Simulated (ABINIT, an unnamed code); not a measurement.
# Excitons of K2LiAlH6 (Fm-3m): kernels and approximations, part 3 of 3

Wanted: excitons and ε₂ of K2LiAlH6 (Fm-3m), with cost.

ABINIT 10.8.3.22 (patched build) and the unnamed code; LDA and many-body steps on it, plane waves. Known limits of the many-body steps: not at the basis limit; coarse k mesh; bindings not settled in the k mesh.

So far. Step 13 (Empty states on the mesh, 4×4×4 mesh, 37 bands): On this mesh the gap is 2.258 eV.

### 14. Denser, shifted k mesh (4×4×4)

This step: Bethe-Salpeter equation on LDA with a scissors shift, plane waves, norm-conserving pseudopotentials.

Input file run.abi:

```
acell 3*1.0 Angstrom
rprim 
  -0.000000000000 3.880349530400 3.880349530400
  3.880349530400 0.000000000000 3.880349530400
  3.880349530400 3.880349530400 0.000000000000
ntypat 4
znucl 19 3 13 1
natom 10
typat 1 1 2 3 4 4 4 4 4 4
xred 
  0.750000000000 0.750000000000 0.750000000000
  0.250000000000 0.250000000000 0.250000000000
  0.500000000000 0.500000000000 0.500000000000
  0.000000000000 -0.000000000000 -0.000000000000
  0.772107360000 0.227892640000 0.227892640000
  0.772107360000 0.227892640000 0.772107360000
  0.227892640000 0.772107360000 0.772107360000
  0.227892640000 0.772107360000 0.227892640000
  0.227892640000 0.227892640000 0.772107360000
  0.772107360000 0.772107360000 0.227892640000
pp_dirpath "pseudos"
pseudos "K.upf, Li.upf, Al.upf, H.upf"
ecut 33
ngkpt 4 4 4
nshiftk 1
shiftk 0.11 0.21 0.31
kptopt 3
chksymbreak 0
istwfk *1
occopt 1
irdwfk 1
optdriver 99
bs_calctype 1
mbpt_sciss 1.926 eV
bs_loband 11
nband 23
bs_exchange_term 1
bs_coulomb_term 21
bs_coupling 0
bs_algorithm 2
bs_freq_mesh 0 11 0.1 eV
zcut 0.15 eV
ecuteps 3
ecutwfn 16.5
inclvkb 2
mdf_epsinf 3.71
irdden 1
bs_haydock_niter 300
bs_haydock_tol -0.02 0
indata_prefix "in"
outdata_prefix "out"
tmpdata_prefix "tmp"
```

On the command line:

```
abinit run.abi > log
```

Numbers of over 12 decimals in the logs are rounded to 6 here.

What it wrote:

```text
.Version 10.8.3.22 of ABINIT. v10.8.2 released Aug 2026.

 Symmetries : space group Fm -3 m (#225); Bravais cF (face-center cubic)
[... echo of the input left out ...]
== DATASET  1 ==================================================================
-   mpi_nproc: 1, omp_nthreads: -1 (-1 if OMP is not activated)

--- !DatasetInfo
iteration_state: {dtset: 1, }
dimensions: {natom: 10, nkpt: 64, mband: 23, nsppol: 1, nspinor: 1, nspden: 1, mpw: 2556, }
cutoff_energies: {ecut:  16.5, pawecutdg:  -1.0, }
[...]
0.1000   3.4178   0.0020   2.8399   0.0009   3.2306   0.0015
   0.2000   3.4198   0.0041   2.8408   0.0017   3.2321   0.0031
[...]
0.8000   3.4610   0.0168   2.8581   0.0070   3.2633   0.0127
   0.9000   3.4730   0.0191   2.8631   0.0079   3.2723   0.0144

== END DATASET(S) ==============================================================
================================================================================

 -outvars: echo values of variables after computation  --------
           etotal      0.0000000000E+00
            nband          23
             nkpt          64
          spgroup         225
 [... the other variables as echoed above ...]

 Calculation completed.
```

This step gave:

* direct gap of the transition levels: 4.717 eV
* transitions in the window: 2560
* Coulomb term of one mesh cell: 0.5629 eV

### 15. Negative scissors

run.abi, as its differences from that of step 14:

```diff
@@ -23,6 +23,6 @@
 ecut 33
-ngkpt 4 4 4
+ngkpt 2 2 2
 nshiftk 1
-shiftk 0.11 0.21 0.31
-kptopt 3
+shiftk 0 0 0
+kptopt 1
 chksymbreak 0
@@ -33,18 +33,15 @@
 bs_calctype 1
-mbpt_sciss 1.926 eV
-bs_loband 11
-nband 23
+mbpt_sciss -3.0 eV
+bs_loband 14
+nband 17
 bs_exchange_term 1
-bs_coulomb_term 21
+bs_coulomb_term 11
 bs_coupling 0
-bs_algorithm 2
-bs_freq_mesh 0 11 0.1 eV
+bs_algorithm 1
+bs_freq_mesh 0 3 0.05 eV
 zcut 0.15 eV
-ecuteps 3
+ecuteps 3.6
 ecutwfn 16.5
 inclvkb 2
-mdf_epsinf 3.71
-irdden 1
-bs_haydock_niter 300
-bs_haydock_tol -0.02 0
+irdscr 1
 indata_prefix "in"
```

On the command line:

```
abinit run.abi > log
```

What it wrote:

```text
.Version 10.8.3.22 of ABINIT. v10.8.2 released Aug 2026.

 Symmetries : space group Fm -3 m (#225); Bravais cF (face-center cubic)
================================================================================
 Values of the parameters that define the memory need of the present run
     intxc =       0    ionmov =       0      iscf =       7    lmnmax =       6
     lnmax =       6     mgfft =      40  mpssoang =       3    mqgrid =    3001
     natom =      10  nloc_mem =       1    nspden =       1   nspinor =       1
    nsppol =       1      nsym =      48    n1xccc =    2501    ntypat =       4
    occopt =       1   xclevel =       1
-    mband =          17        mffmem =           1         mkmem =           3
       mpw =        2565          nfft =       64000          nkpt =           3
================================================================================
  Rough estimation (10% accuracy) of disk space for files :
================================================================================

--------------------------------------------------------------------------------
------------- Echo of variables that govern the present computation ------------
--------------------------------------------------------------------------------
 -outvars: echo values of preprocessed input variables --------
            acell      1.8897261259E+00  1.8897261259E+00  1.8897261259E+00 Bohr

     bs_algorithm           1
     bs_freq_mesh      0.00000000E+00  1.10247967E-01  1.83746611E-03 Hartree
        bs_loband          14
      chksymbreak           0
             ecut      1.65000000E+01 Hartree
          ecuteps      3.60000000E+00 Hartree
          ecutwfn      1.65000000E+01 Hartree
-          fftalg         112
           irdscr           1
[...]
Highest occupied state                  15
 Lowest unoccupied state                 16
 Highest unoccupied state                17
 Minimum frequency [eV]           Emin    =   0.00
 Maximum frequency [eV]           Emax    =   3.00
 Frequency step [eV]              dE      =   0.05
 Lorentzian broadening [eV]       eta     =   0.15
 RPA L0 with KS energies and KS wavefunctions
 Scissors operator energy [eV] =         -3.00
 Local fields effects (v term) included
 Excitonic effects (W term) included
 Full W_GG' included
 W is read from an external SCR file
 Resonant-only calculation (Hermitian case)

 Calculating epsilon_Macro(q-->0,w), along the following directions:
 q = (  1.347594  0.000000  0.000000) [r.l.u.]
 q = (  0.000000  1.347594  0.000000) [r.l.u.]
 q = (  0.000000  0.000000  1.347594) [r.l.u.]
 q = ( -0.000000  1.167051  1.167051) [r.l.u.]
 q = (  1.167051  0.000000  1.167051) [r.l.u.]
 q = (  1.167051  1.167051  0.000000) [r.l.u.]
 Number of electrons calculated from density =   29.9901; Expected =   30.0000
 average of density, n =  0.038031
 r_s =    1.8447
 omega_plasma =   18.8116 [eV]

. Writing resonant excitonic Hamiltonian on file out_BSR; file size=   0.00 [Gb].
 Direct diagonalization of the resonant excitonic Hamiltonian, Matrix size= 32
. Using LAPACK sequential version.
 Excitonic eigenvalues in eV up to n=   32
  -0.62232  -0.47424  -0.47406  -0.45464   0.23156   0.31419   0.34733   0.36660
   0.36678   0.41270   0.43292   0.43308   0.43604   0.87097   0.87695   0.91984
   1.29306   1.31612   1.33145   1.34786   1.36541   1.37022   1.46468   1.46480
   1.83340   1.83625   1.83627   1.94407   1.94533   3.15065   3.19789   3.24107

 First excitonic eigenvalue=   -0.62 [eV]
 Last  excitonic eigenvalue=    3.24 [eV]

--- from the log ---
tcdf_MOD_nf90_enddef
#29  0x4414ef02c57b in ???
#30  0x4414ef0313fb in ???
#31  0x4414ee23cc8f in ???
#32  0x4414ee22c7f3 in ???
#33  0x4414edd5c28f in ???
#34  0x4414edc8699b in ???
#35  0x4414edc73f27 in ???
#36  0x4414edc79403 in ???
#37  0x4414f6586573 in __libc_start_call_main
#38  0x4414f6586657 in __libc_start_main_impl
#39  0x4414edc705af in __memset_generic
#40  0xffffffffffffffff in ???
```

The run stopped with an error.

The program's words: tcdf_MOD_nf90_enddef #37  0x4414f6586573 in __libc_start_call_main #38  0x4414f6586657 in __libc_start_main_impl #39  0x4414edc705af in __memset_generic

The fault put into this input: negative scissors.

### 16. The runs together

| run | mesh | transitions | broadening (eV) | direct gap (eV) | lowest state (eV) | binding (eV) | mesh cell's term (eV) | tallest peak (eV) | height |
| --- | --- | --- | --- | --- | --- | --- | --- | --- | --- |
| excitons | 2×2×2 | 320 | 0.15 | 4.652 | 3.805 | 0.847 | 0.990 | 5.70 | 31.1 |
| triplet (no exchange term) | 2×2×2 | 160 | 0.15 | 4.652 | 3.721 | 0.931 | 0.990 | - | - |
| beyond Tamm-Dancoff | 2×2×2 | 160 | 0.15 | 4.652 | 3.810 | 0.842 | 0.990 | 5.75 | 29.1 |
| RPA with local fields (no direct term) | 2×2×2 | 320 | 0.15 | 4.652 | - | - | - | 7.40 | 19.1 |
| model screening | 2×2×2 | 320 | 0.15 | 4.652 | - | - | 1.126 | 5.70 | 27.8 |
| denser, shifted k mesh (4×4×4) | 4×4×4 | 2560 | 0.15 | 4.717 | - | - | 0.563 | 6.10 | 15.7 |
| denser, shifted k mesh (4×4×4) | 4×4×4 | 2560 | 0.15 | 4.717 | - | - | 0.563 | 6.10 | 15.7 |

### 17. Summary of results

* excitons: lowest state 3.805 eV (not settled in the k mesh)
* triplet (no exchange term): lowest state 3.721 eV (not settled in the k mesh)
* beyond Tamm-Dancoff: lowest state 3.810 eV (not settled in the k mesh)
* RPA with local fields (no direct term): tallest peak 7.4 eV
* model screening: tallest peak 5.7 eV
* denser, shifted k mesh (4×4×4): tallest peak 6.1 eV
* denser, shifted k mesh (4×4×4): tallest peak 6.1 eV

In words: On the 2×2×2 mesh the lowest exciton lies at 3.805 eV, 0.847 eV below the direct gap; one cell of the mesh carries a screened Coulomb term of 0.99 eV, so this binding is not shown settled. That state is dark or weak; the first strong one lies at 5.692 eV. Bindings below are those of the lowest state. Triplet (no exchange term), against «excitons (2×2×2)»: the lowest state moves by −0.083 eV (keys changed: nband, bs_exchange_term and bs_freq_mesh). Triplets are dark. Beyond Tamm-Dancoff, against «excitons (2×2×2)»: the lowest state stays within 0.01 eV (keys changed: nband, bs_coupling and bs_freq_mesh). RPA with local fields (no direct term), against «excitons (2×2×2)»: the tallest peak goes from 5.70 eV to 7.40 eV (keys changed: bs_coulomb_term, bs_algorithm, bs_haydock_niter and bs_haydock_tol). Model screening, against «excitons (2×2×2)»: the tallest peak stays (keys changed: bs_coulomb_term, bs_algorithm, irdscr, mdf_epsinf, irdden, bs_haydock_niter and bs_haydock_tol). Denser, shifted k mesh (4×4×4), against «model screening (2×2×2)»: the tallest peak goes from 5.70 eV to 6.10 eV (keys changed: ngkpt, shiftk, kptopt and ecuteps). Denser, shifted k mesh (4×4×4), against «denser, shifted k mesh (4×4×4)»: the tallest peak stays. For «beyond Tamm-Dancoff» the program prints the energy to 0.01 eV alone, so further digits and smaller shifts mean nothing. A rigid shift treats all transitions alike. In the G0W0 table the openings from the upper filled bands to the empty bands at the same k run from +1.88 to +2.46 eV (median +2.04), where the shift is +1.93 eV, so peaks stand off by such differences. Lines within a few meV of each other can be one level split by numerical noise, or distinct levels. Screening is static and electronic alone, and only transitions inside the band window count. The 2×2×2 mesh is coarse for this cell, which bears on the long-range parts of exchange and screening.

[Paths, hosts, dates, memory and timing lines, banners, echoed tables and standing remarks are left out of the program output.]

[Logs are printed without paths, hosts, clocks, repeated set-up lines and the standing remarks that a program may print on its own settings, such as how far it seeks lower states.]

[Runs of the session that timed out or met a known fault of the program may be left out.]

[Hosts, paths, dates, database ids (printed as entryN), source tags and the programs' standing remarks are cut or masked in the printed files.]

[G0W0 gaps are taken among the corrected bands and points alone; a level outside them can change the order at an edge.]

[Where the unnamed code stands beside ABINIT at settings called matched, ABINIT's density can come from a denser mesh and the files from another edition; pairs whose starting gaps differed by over 0.03 eV were left out, so agreement reads better than it is.]
